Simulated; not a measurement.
## Charge state 0 of H_i (6-fold void) in Rb2SiF6 (Fm-3m)

Aim: the structure, spin and electronic states of H_i (6-fold void) in Rb2SiF6 (Fm-3m) with charge 0. The model is a cell of 72 host atoms with 1 H put in.

Main program and level: unnamed code; plane-wave PAW DFT, PBEsol; relaxation and single points of a defect supercell.

## Step 1: Starting point

The cell holds 73 atoms: 16 Rb, 8 Si, 48 F and 1 H. Cell: a = 11.901 Å, b = 11.901 Å, c = 11.901 Å, α = 60.0°, β = 60.0°, γ = 60.0°. It derives from Rb2SiF6 (space group Fm-3m). Nearest the centre at fractional (0.250, 0.250, 0.250): H73 at 0.00 Å, F7 at 2.50 Å, F9 at 2.50 Å, F5 at 2.50 Å, F8 at 2.50 Å, F6 at 2.50 Å, F4 at 2.50 Å, Rb37 at 3.64 Å.

Screening for the image-charge correction: ε∞ = 1.95, ε0 = 5.53, computed on the host (DFPT, PBEsol).

The cell's shortest repeat is 11.9 Å.

Spin is on, and the cell's moment is fixed at 1 μB.

## Step 2: Relaxing the atoms, PBEsol

Each atom starts 0.05 Å or so off its site in a random direction: a symmetric start keeps its symmetry, and would miss off-centre moves and Jahn–Teller distortions. Forces are taken at the zone centre alone. The electron count is odd, so at least one spin is unpaired; this run locks the moment at 1 μB.

Contents of q0_M1.relax/input.yaml:

```yaml
crystal:
  lattice:
    - [0.0, 8.41537701, 8.41537701]
    - [8.41537701, 0.0, 8.41537701]
    - [8.41537701, 8.41537701, 0.0]
  atoms:
    - { symbol: Rb, position: [0.375, 0.375, 0.375] }
    - { symbol: Rb, position: [0.125, 0.125, 0.125] }
    - { symbol: Si, position: [0.0, 0.0, 0.0] }
    - { symbol: F, position: [0.39864725, 0.10135275, 0.39864725] }
    - { symbol: F, position: [0.10135275, 0.10135275, 0.39864725] }
    - { symbol: F, position: [0.39864725, 0.39864725, 0.10135275] }
    - { symbol: F, position: [0.10135275, 0.39864725, 0.10135275] }
    - { symbol: F, position: [0.10135275, 0.39864725, 0.39864725] }
    - { symbol: F, position: [0.39864725, 0.10135275, 0.10135275] }
    - { symbol: Rb, position: [0.375, 0.375, 0.875] }
    - { symbol: Rb, position: [0.125, 0.125, 0.625] }
    - { symbol: Si, position: [0.0, 0.0, 0.5] }
    - { symbol: F, position: [0.39864725, 0.10135275, 0.89864725] }
    - { symbol: F, position: [0.10135275, 0.10135275, 0.89864725] }
    - { symbol: F, position: [0.39864725, 0.39864725, 0.60135275] }
    - { symbol: F, position: [0.10135275, 0.39864725, 0.60135275] }
    - { symbol: F, position: [0.10135275, 0.39864725, 0.89864725] }
    - { symbol: F, position: [0.39864725, 0.10135275, 0.60135275] }
    - { symbol: Rb, position: [0.375, 0.875, 0.375] }
    - { symbol: Rb, position: [0.125, 0.625, 0.125] }
    - { symbol: Si, position: [0.0, 0.5, 0.0] }
    - { symbol: F, position: [0.39864725, 0.60135275, 0.39864725] }
    - { symbol: F, position: [0.10135275, 0.60135275, 0.39864725] }
    - { symbol: F, position: [0.39864725, 0.89864725, 0.10135275] }
    - { symbol: F, position: [0.10135275, 0.89864725, 0.10135275] }
    - { symbol: F, position: [0.10135275, 0.89864725, 0.39864725] }
    - { symbol: F, position: [0.39864725, 0.60135275, 0.10135275] }
    - { symbol: Rb, position: [0.375, 0.875, 0.875] }
    - { symbol: Rb, position: [0.125, 0.625, 0.625] }
    - { symbol: Si, position: [0.0, 0.5, 0.5] }
    - { symbol: F, position: [0.39864725, 0.60135275, 0.89864725] }
    - { symbol: F, position: [0.10135275, 0.60135275, 0.89864725] }
    - { symbol: F, position: [0.39864725, 0.89864725, 0.60135275] }
    - { symbol: F, position: [0.10135275, 0.89864725, 0.60135275] }
    - { symbol: F, position: [0.10135275, 0.89864725, 0.89864725] }
    - { symbol: F, position: [0.39864725, 0.60135275, 0.60135275] }
    - { symbol: Rb, position: [0.875, 0.375, 0.375] }
    - { symbol: Rb, position: [0.625, 0.125, 0.125] }
    - { symbol: Si, position: [0.5, 0.0, 0.0] }
    - { symbol: F, position: [0.89864725, 0.10135275, 0.39864725] }
    - { symbol: F, position: [0.60135275, 0.10135275, 0.39864725] }
    - { symbol: F, position: [0.89864725, 0.39864725, 0.10135275] }
    - { symbol: F, position: [0.60135275, 0.39864725, 0.10135275] }
    - { symbol: F, position: [0.60135275, 0.39864725, 0.39864725] }
    - { symbol: F, position: [0.89864725, 0.10135275, 0.10135275] }
    - { symbol: Rb, position: [0.875, 0.375, 0.875] }
    - { symbol: Rb, position: [0.625, 0.125, 0.625] }
    - { symbol: Si, position: [0.5, 0.0, 0.5] }
    - { symbol: F, position: [0.89864725, 0.10135275, 0.89864725] }
    - { symbol: F, position: [0.60135275, 0.10135275, 0.89864725] }
    - { symbol: F, position: [0.89864725, 0.39864725, 0.60135275] }
    - { symbol: F, position: [0.60135275, 0.39864725, 0.60135275] }
    - { symbol: F, position: [0.60135275, 0.39864725, 0.89864725] }
    - { symbol: F, position: [0.89864725, 0.10135275, 0.60135275] }
    - { symbol: Rb, position: [0.875, 0.875, 0.375] }
    - { symbol: Rb, position: [0.625, 0.625, 0.125] }
    - { symbol: Si, position: [0.5, 0.5, 0.0] }
    - { symbol: F, position: [0.89864725, 0.60135275, 0.39864725] }
    - { symbol: F, position: [0.60135275, 0.60135275, 0.39864725] }
    - { symbol: F, position: [0.89864725, 0.89864725, 0.10135275] }
    - { symbol: F, position: [0.60135275, 0.89864725, 0.10135275] }
    - { symbol: F, position: [0.60135275, 0.89864725, 0.39864725] }
    - { symbol: F, position: [0.89864725, 0.60135275, 0.10135275] }
    - { symbol: Rb, position: [0.875, 0.875, 0.875] }
    - { symbol: Rb, position: [0.625, 0.625, 0.625] }
    - { symbol: Si, position: [0.5, 0.5, 0.5] }
    - { symbol: F, position: [0.89864725, 0.60135275, 0.89864725] }
    - { symbol: F, position: [0.60135275, 0.60135275, 0.89864725] }
    - { symbol: F, position: [0.89864725, 0.89864725, 0.60135275] }
    - { symbol: F, position: [0.60135275, 0.89864725, 0.60135275] }
    - { symbol: F, position: [0.60135275, 0.89864725, 0.89864725] }
    - { symbol: F, position: [0.89864725, 0.60135275, 0.60135275] }
    - { symbol: H, position: [0.25, 0.25, 0.25] }
  host:
    repeats: [2, 2, 2]
    atoms:
      - { symbol: Rb, position: [0.75, 0.75, 0.75] }
      - { symbol: Rb, position: [0.25, 0.25, 0.25] }
      # ... 7 more atoms of the perfect host
basis:
  ecutwfc: 420
  xc_grid: 2
hamiltonian:
  xc: pbesol
kpoints:
  mp_grid: { grid: [1, 1, 1] }
magnetization:
  spin_polarized: true
  initial_magnetization: 1
  spin_locking: { lock_magnetization: hard }
scf:
  occupations: { method: fixed }
  max_iter: 80
output:
  forces: true
  charged_corrections:
    epsilon: 1.95
    static_epsilon: 5.53
    defect_position: [0.25, 0.25, 0.25]
relax:
  f_tol: 0.02
  max_steps: 80
  random_displacement: { amplitude: 0.05, seed: 8096 }
checkpoint:
  write: "../q0_M1.relax.run"
  compress: false
  write_wavefunctions: true
  write_every: 100000
```

On the command line:

```console
$ dft run input.yaml --threads 4 --pin off --max-ram 6594MiB --backend cpu --events-out ev --progress --plain --runs-dir out
```

Numbers of over 12 decimals in the logs are rounded to 6 here.

Log:

```text
[... repeated set-up lines and file paths are left out, and long positions are rounded to six places ...]
Engine: dft, aarch64-unknown-linux-gnu
Pseudopotentials: kind: paw
Pseudopotential: Rb, paw, valence charge 9, recommended cutoff 420 eV (normal), Rb.paw
Pseudopotential: Si, paw, valence charge 4, recommended cutoff 420 eV (normal), Si.paw
Pseudopotential: F, paw, valence charge 7, recommended cutoff 420 eV (normal), F.paw
Pseudopotential: H, paw, valence charge 1, recommended cutoff 420 eV (normal), H.paw
Functional definition: PBEsol
  exchange = pbesol_x
  correlation = pbesol_c
Crystal: 73 atoms, lattice volume = 1191.930 Å³
Basis set: ecut = 420 eV, 23289 PW (Γ), exchange–correlation on 160×160×160 points (8 copies of the dense FFT grid, shifted against one another)
Bands: 330, of which v1, the nominal top of the filled ones, is band 257 counted from 1 (256 counted from 0)
Symmetry: 1 space group operations
k-points: 1
Non-local potential: Rb, projectors of the file, l = 0: 3, l = 1: 2, l = 2: 2
Non-local potential: Si, projectors of the file, l = 0: 2, l = 1: 2, l = 2: 2
Non-local potential: F, projectors of the file, l = 0: 2, l = 1: 2, l = 2: 1
Non-local potential: H, projectors of the file, l = 0: 2, l = 1: 1
PAW form: soft (Blöchl's): semilocal exchange-correlation on the pseudo side does not see the compensation charge
PAW frozen core: Rb, regenerated for the run's functional, and the local potential with it (the file was generated under x = pbe(κ = 0.804, μ = 0.219515), c = pbe(β = 0.066725))
PAW frozen core: Si, regenerated for the run's functional, and the local potential with it (the file was generated under x = pbe(κ = 0.804, μ = 0.219515), c = pbe(β = 0.066725))
PAW frozen core: F, regenerated for the run's functional, and the local potential with it (the file was generated under x = pbe(κ = 0.804, μ = 0.219515), c = pbe(β = 0.066725))
PAW one-centre angular grid: Rb, 110 points (default); XC on 64 Gauss nodes
PAW one-centre angular grid: Si, 110 points (default); XC on 64 Gauss nodes
PAW one-centre angular grid: F, 110 points (default); XC on 64 Gauss nodes
PAW one-centre angular grid: H, 110 points (default); XC on 64 Gauss nodes
Initial density: superposition of atomic densities (chi_scale 0.1, normalization cell, long waves kept (reshape's long-wave potential 0.06 eV rms))
Starting moments: Σ|m| = 1 μB on 73 of 73 sites
Initial wavefunctions: pseudopotential atomic-orbital guess
Functional: x = pbesol(κ = 0.804, μ = 0.123457), c = pbesol(β = 0.046)
SCF iter   1: F=—  HF=-95015.359799 eV  |F-HF|=—  |Δ(HF+E_count)|=         —  Δρ=4.26e-2 (↑4.26e-2 ↓4.18e-2)  dr2=1.06e2  dr2_m=3.82e-1  M=1.000 μB ∫|m|=1.059 μB  β_m=0.30  ethr=3.10e-3  ⟨swp⟩=5.0  Hψ=2340  notcnv=0  defer=130
preconditioner: auto → Resta (q_TF=auto, 2.371 Å⁻¹)  ε∞=3.2  [insulator: Δε(μ)=1.304 eV  Ē_g=15.927 eV  n_scr=282 (ndim 8)  ℏωp=23.6 eV  f_vac=0.063  ε∞_Penn≈3.2]
spin=Collinear: Resta preconditioning applied to the charge; magnetization (m = ρ↑ − ρ↓) channel mixes plain (no charge-response kernel on spin).
SCF iter   2: F=—  HF=-94990.601084 eV  |F-HF|=—  |Δ(HF+E_count)|=    2.48e1  Δρ=2.15e-2 (↑2.15e-2 ↓2.12e-2)  dr2=3.99e1  dr2_m=2.37e-1  M=1.000 μB ∫|m|=1.049 μB  β_m=0.48  ethr=3.10e-3  ⟨swp⟩=2.5  Hψ=1090  notcnv=0  defer=137
SCF iter   3: F=—  HF=-94975.010520 eV  |F-HF|=—  |Δ(HF+E_count)|=    1.56e1  Δρ=7.55e-3 (↑7.55e-3 ↓7.33e-3)  dr2=5.17e0  dr2_m=3.07e-2  M=1.000 μB ∫|m|=1.044 μB  β_m=0.57  ethr=3.10e-3  ⟨swp⟩=3.5  Hψ=1140  notcnv=0  defer=140
SCF iter   4: F=—  HF=-94973.129509 eV  |F-HF|=—  |Δ(HF+E_count)|=    1.88e0  Δρ=3.49e-3 (↑3.45e-3 ↓3.49e-3)  dr2=5.46e-1  dr2_m=4.18e-4  M=1.000 μB ∫|m|=1.020 μB  β_m=0.79  ethr=1.01e-3  ⟨swp⟩=4.5  Hψ=1136  notcnv=0  defer=142
SCF iter   5: F=—  HF=-94973.131696 eV  |F-HF|=—  |Δ(HF+E_count)|=   2.19e-3  Δρ=1.25e-3 (↑1.25e-3 ↓1.24e-3)  dr2=5.24e-2  dr2_m=1.39e-5  M=1.000 μB ∫|m|=1.015 μB  β_m=0.73  ethr=1.06e-4  ⟨swp⟩=3.0  Hψ=1207  notcnv=0  defer=142
SCF iter   6: F=—  HF=-94973.132112 eV  |F-HF|=—  |Δ(HF+E_count)|=   4.17e-4  Δρ=4.42e-4 (↑4.42e-4 ↓4.26e-4)  dr2=9.65e-3  dr2_m=7.28e-6  M=1.000 μB ∫|m|=1.015 μB  β_m=0.80  ethr=1.02e-5  ⟨swp⟩=4.0  Hψ=1013  notcnv=0  defer=143
SCF iter   7: F=—  HF=-94973.141337 eV  |F-HF|=—  |Δ(HF+E_count)|=   9.22e-3  Δρ=1.21e-4 (↑1.16e-4 ↓1.21e-4)  dr2=1.12e-3  dr2_m=1.40e-6  M=1.000 μB ∫|m|=1.014 μB  β_m=0.90  ethr=1.88e-6  ⟨swp⟩=4.0  Hψ=1017  notcnv=0  defer=143
SCF iter   8: F=—  HF=-94973.143249 eV  |F-HF|=—  |Δ(HF+E_count)|=   1.91e-3  Δρ=9.26e-5 (↑9.26e-5 ↓9.23e-5)  dr2=2.69e-4  dr2_m=1.13e-7  M=1.000 μB ∫|m|=1.014 μB  β_m=0.80  ethr=2.18e-7  ⟨swp⟩=3.5  Hψ=1012  notcnv=0  defer=143
SCF iter   9: F=—  HF=-94973.143332 eV  |F-HF|=—  |Δ(HF+E_count)|=   8.34e-5  Δρ=2.83e-5 (↑2.83e-5 ↓2.75e-5)  dr2=2.78e-5  dr2_m=5.23e-8  M=1.000 μB ∫|m|=1.014 μB  β_m=0.80  ethr=5.24e-8  ⟨swp⟩=2.0  Hψ=1007  notcnv=0  defer=143
SCF iter  10: F=-94973.143366 eV  HF=-94973.143364 eV  |F-HF|=2.23e-6  |Δ(HF+E_count)|=   3.20e-5  Δρ=6.66e-6 (↑6.66e-6 ↓6.41e-6)  dr2=1.81e-6  dr2_m=4.71e-9  M=1.000 μB ∫|m|=1.014 μB  ethr=1.95e-9  ⟨swp⟩=4.0  Hψ=1759  notcnv=0
SCF 1 converged in 10 iterations: F = -94973.143366 eV  dr2 = 1.81e-6
  greatest PAW one-centre occupation: 0.973 electrons in one spin orbital (limit 2), on the Rb atom at site 1 (counted from 0), in its partial waves of l = 0
relax step   1: F+E_penalty+E_count = -94973.14336623 eV  Δ(F+E_penalty+E_count) = +0.000e0 eV  max|allowed force component| = 2.788e0 eV/Å  Δτ_max = 0.0000 Å  (10 SCF iters, dr2 threshold 1.00e-5 eV, accepted)
[... the SCF cycles and remarks between the steps are left out from here to the last step ...]
relax step   2: F+E_penalty+E_count = -94973.59258390 eV  Δ(F+E_penalty+E_count) = -4.492e-1 eV  max|allowed force component| = 1.514e0 eV/Å  Δτ_max = 0.1934 Å  (6 SCF iters, dr2 threshold 1.00e-4 eV, accepted)
relax step   3: F+E_penalty+E_count = -94973.87027752 eV  Δ(F+E_penalty+E_count) = -2.777e-1 eV  max|allowed force component| = 6.639e-1 eV/Å  Δτ_max = 0.0856 Å  (5 SCF iters, dr2 threshold 1.00e-4 eV, accepted)
relax step   4: F+E_penalty+E_count = -94973.99832770 eV  Δ(F+E_penalty+E_count) = -1.281e-1 eV  max|allowed force component| = 9.975e-2 eV/Å  Δτ_max = 0.0757 Å  (5 SCF iters, dr2 threshold 8.48e-5 eV, accepted)
relax step   5: F+E_penalty+E_count = -94974.00400816 eV  Δ(F+E_penalty+E_count) = -5.680e-3 eV  max|allowed force component| = 8.838e-3 eV/Å  Δτ_max = 0.0559 Å  (7 SCF iters, dr2 threshold 6.22e-7 eV, accepted)
iter 1 solved again at ethr=2.60e-11 eV; its pass at ethr=3.10e-3 eV (dr2=1.34e-7 eV) is discarded
SCF iter   1: F=—  HF=-94974.004008 eV  |F-HF|=—  |Δ(HF+E_count)|=         —  Δρ=2.19e-6 (↑2.19e-6 ↓2.10e-6)  dr2=1.33e-7  dr2_m=6.40e-9  M=1.000 μB ∫|m|=1.013 μB  β_m=0.30  ethr=2.60e-11  ⟨swp⟩=1.0  Hψ=1633  notcnv=0  defer=131
iter 2 did not close the SCF: its close was put off for a magnetic moment that had not settled (scf_convergence_deferred on its scf_iter line)
SCF iter   2: F=-94974.004008 eV  HF=-94974.004008 eV  |F-HF|=4.68e-8  |Δ(HF+E_count)|=   2.12e-8  Δρ=1.18e-6 (↑1.18e-6 ↓1.08e-6)  dr2=4.67e-8  dr2_m=3.72e-9  M=1.000 μB ∫|m|=1.013 μB  β_m=0.46  ethr=1.95e-11  ⟨swp⟩=2.0  Hψ=1634  notcnv=0
SCF iter   3: F=-94974.004008 eV  HF=-94974.004008 eV  |F-HF|=1.47e-8  |Δ(HF+E_count)|=   4.58e-8  Δρ=5.12e-7 (↑5.12e-7 ↓4.32e-7)  dr2=1.20e-8  dr2_m=7.89e-10  M=1.000 μB ∫|m|=1.013 μB  ethr=9.11e-12  ⟨swp⟩=1.0  Hψ=1511  notcnv=0
SCF 6 converged in 3 iterations: F = -94974.004008 eV  dr2 = 1.20e-8
relax step   6: F+E_penalty+E_count = -94974.00400822 eV  Δ(F+E_penalty+E_count) = -6.059e-8 eV  max|allowed force component| = 8.858e-3 eV/Å  Δτ_max = 0.0000 Å  (3 SCF iters, accepted)
NSCF: frozen V_eff on 1 k-points
the search or the solves at the SCF's close seem to have found levels that the self-consistency loop had missed (the run counts 3). By its estimate they hold under 1e-12 electrons; where the run keeps them, the occupations were computed again with them
SCF converged after 3 iterations
Magnetization: 1.0000 μB (257.0000 up, 256.0000 down)
Absolute magnetization: 1.0136 μB (∫|ρ↑−ρ↓|, with the PAW one-centre terms)
Spin contamination: 0.0005 ħ² per cell (⟨S²⟩ above its minimum at these occupations)
Per-site moments (μB) at R_I (Å): [(0.000438757, 1.237849), (0.000469989, 1.237210), (2.0828178167325493e-6, 0.703543), [... 70 left out ...]
Free energy (F): -94974.004008 eV
Harris-Foulkes:  -94974.004008 eV  (|F-HF|=1.47e-8)
Internal energy: -94974.004008 eV  (E = F + TS)
E sigma→0 (E₀):  -94974.004008 eV
Fermi energy:    2.828218 (↑ 2.828218, ↓ 0.784195) eV
--- Per-component energies (eV) ---
  E_band       = -3396.574294
  E_kinetic    = 13439.272383
  E_local      = -43247.068484  (includes V_loc(G=0)·N_el)
  E_nonlocal   = 6507.955939
  E_hartree    = 15592.096566
  E_xc         = -6321.515237
  E_vxc        = -7478.848775  (∫ρ·V_xc dr)
  E_paw        = -54404.960240  (= ΣΔE_a)
  E_vpaw       = -3802.174854  (= ΣTr[D̂ρ^β])
  E_aug_tail   = 0.095854  (compensation charges beyond the density's cutoff)
  E_ewald      = -26544.149252
  E_core_change = 4.268464  (= ΣΔE_core)
  E_smearing   = -0.000000  (= −TS)
  E_closure    = -0.000000  (closes the sum)
  Σ components = -94974.004008   (vs F -94974.004008, Δ=0.00e0)
--- Forces (eV/Å), atoms counted from 1 ---
  atom   1  Rb     0.00045821     0.00147318     0.00098622
  atom   2  Rb    -0.00256958    -0.00064533    -0.00094413
  [... 1 atom left out ...]
  atom   4  F      0.00042386     0.00281135    -0.00115418
  atom   5  F      0.00019305     0.00041177    -0.00526685
  atom   6  F     -0.00051417    -0.00067453     0.00290660
  atom   7  F     -0.00015480    -0.00384186     0.00050565
  atom   8  F      0.00382027     0.00046349     0.00097476
  atom   9  F     -0.00144872    -0.00045856    -0.00069192
  atom  10  Rb    -0.00206542    -0.00090774     0.00038318
  atom  11  Rb     0.00076348     0.00177289    -0.00139697
  [... 61 atoms left out ...]
  atom  73  H      0.00567759     0.00033942     0.00100593
  max |Σ_I F_I| component: 2.81e-5 eV/Å
--- Band table (eV) ---
  k-point 0 ↑: bands = ["-21.5548", "-21.4315", "-21.4309", "-21.4306", [... 322 left out ...] "13.1541", "13.1542", "13.1623", "13.2239"]
  k-point 0 ↓: bands = ["-21.5542", "-21.4310", "-21.4304", "-21.4301", [... 322 left out ...] "13.1541", "13.1542", "13.2245", "13.2256"]
--- Relaxed structure (6 steps of the walk, 6 accepted, 0 SCFs on fresh bases) ---
  F+E_penalty+E_count = -94974.00400822 eV   max|allowed force component| = 8.858e-3 eV/Å
  atoms:
    - { symbol: Rb, position: [0.374108, 0.375664, 0.375398] }
    - { symbol: Rb, position: [0.124802, 0.125073, 0.125261] }
    [... 1 atom left out ...]
    - { symbol: F, position: [0.398780, 0.100981, 0.399530] }
    - { symbol: F, position: [0.099993, 0.100617, 0.399975] }
    - { symbol: F, position: [0.398652, 0.400252, 0.100990] }
    - { symbol: F, position: [0.100136, 0.399762, 0.101074] }
    - { symbol: F, position: [0.099028, 0.400430, 0.400430] }
    - { symbol: F, position: [0.399844, 0.100205, 0.099806] }
    - { symbol: Rb, position: [0.374724, 0.374952, 0.875344] }
    - { symbol: Rb, position: [0.124156, 0.125629, 0.625357] }
    [... 61 atoms left out ...]
    - { symbol: H, position: [0.250206, 0.249269, 0.249485] }
```

Elapsed: 77 s, on 4 threads of Arm Neoverse V2, shared host; peak memory 2.4 GiB.

Step by step:

| step | energy less that of the first step (eV) | largest force component (eV/Å) |
| --- | --- | --- |
| 1 | 0.0000 | 2.7880 |
| 2 | -0.4492 | 1.5138 |
| 3 | -0.7269 | 0.6639 |
| 4 | -0.8550 | 0.0997 |
| 5 | -0.8606 | 0.0088 |
| 6 | -0.8606 | 0.0089 |

The atoms that moved most (Å, from the sites as typed, ahead of the random displacement, the mean shift of all atoms taken out):

```
atom      dx      dy      dz  length
  F9  -0.028  -0.001   0.002   0.028
Si39  -0.027   0.000   0.000   0.027
 F50  -0.026   0.001   0.000   0.026
  F8   0.025  -0.003  -0.003   0.025
 F13  -0.025   0.000   0.001   0.025
Si30   0.025   0.000   0.000   0.025
 F58   0.025   0.000  -0.002   0.025
 F71  -0.025   0.001  -0.002   0.025
```

The largest force component ends at 0.0089 eV/Å, within the tolerance of 0.02 eV/Å. The energy fell by 0.86 eV, counted from the randomly displaced start.

Neighbours of H73 at the end:

```csv
atom,distance (Å)
F7,2.512
F4,2.513
F9,2.514
F5,2.515
F6,2.520
F8,2.542
Rb2,3.633
Rb19,3.634
Rb38,3.635
Rb10,3.636
Rb37,3.651
Rb11,3.652
Rb20,3.654
Rb1,3.656
```

(Continued in part 2 of 2.)

[Logs are printed without paths, hosts, clocks, repeated set-up lines and the standing remarks that a program may print on its own settings, such as how far it seeks lower states.]

[Hosts, paths, dates, database ids (printed as entryN), source tags and the programs' standing remarks are cut or masked in the printed files.]

[A defect's name tells the site on which it was built; relaxed atoms can leave that site.]

[For some hosts the program warned that the k-mesh of the response run may be too coarse for force constants and the static dielectric constant; such warnings are not shown here.]
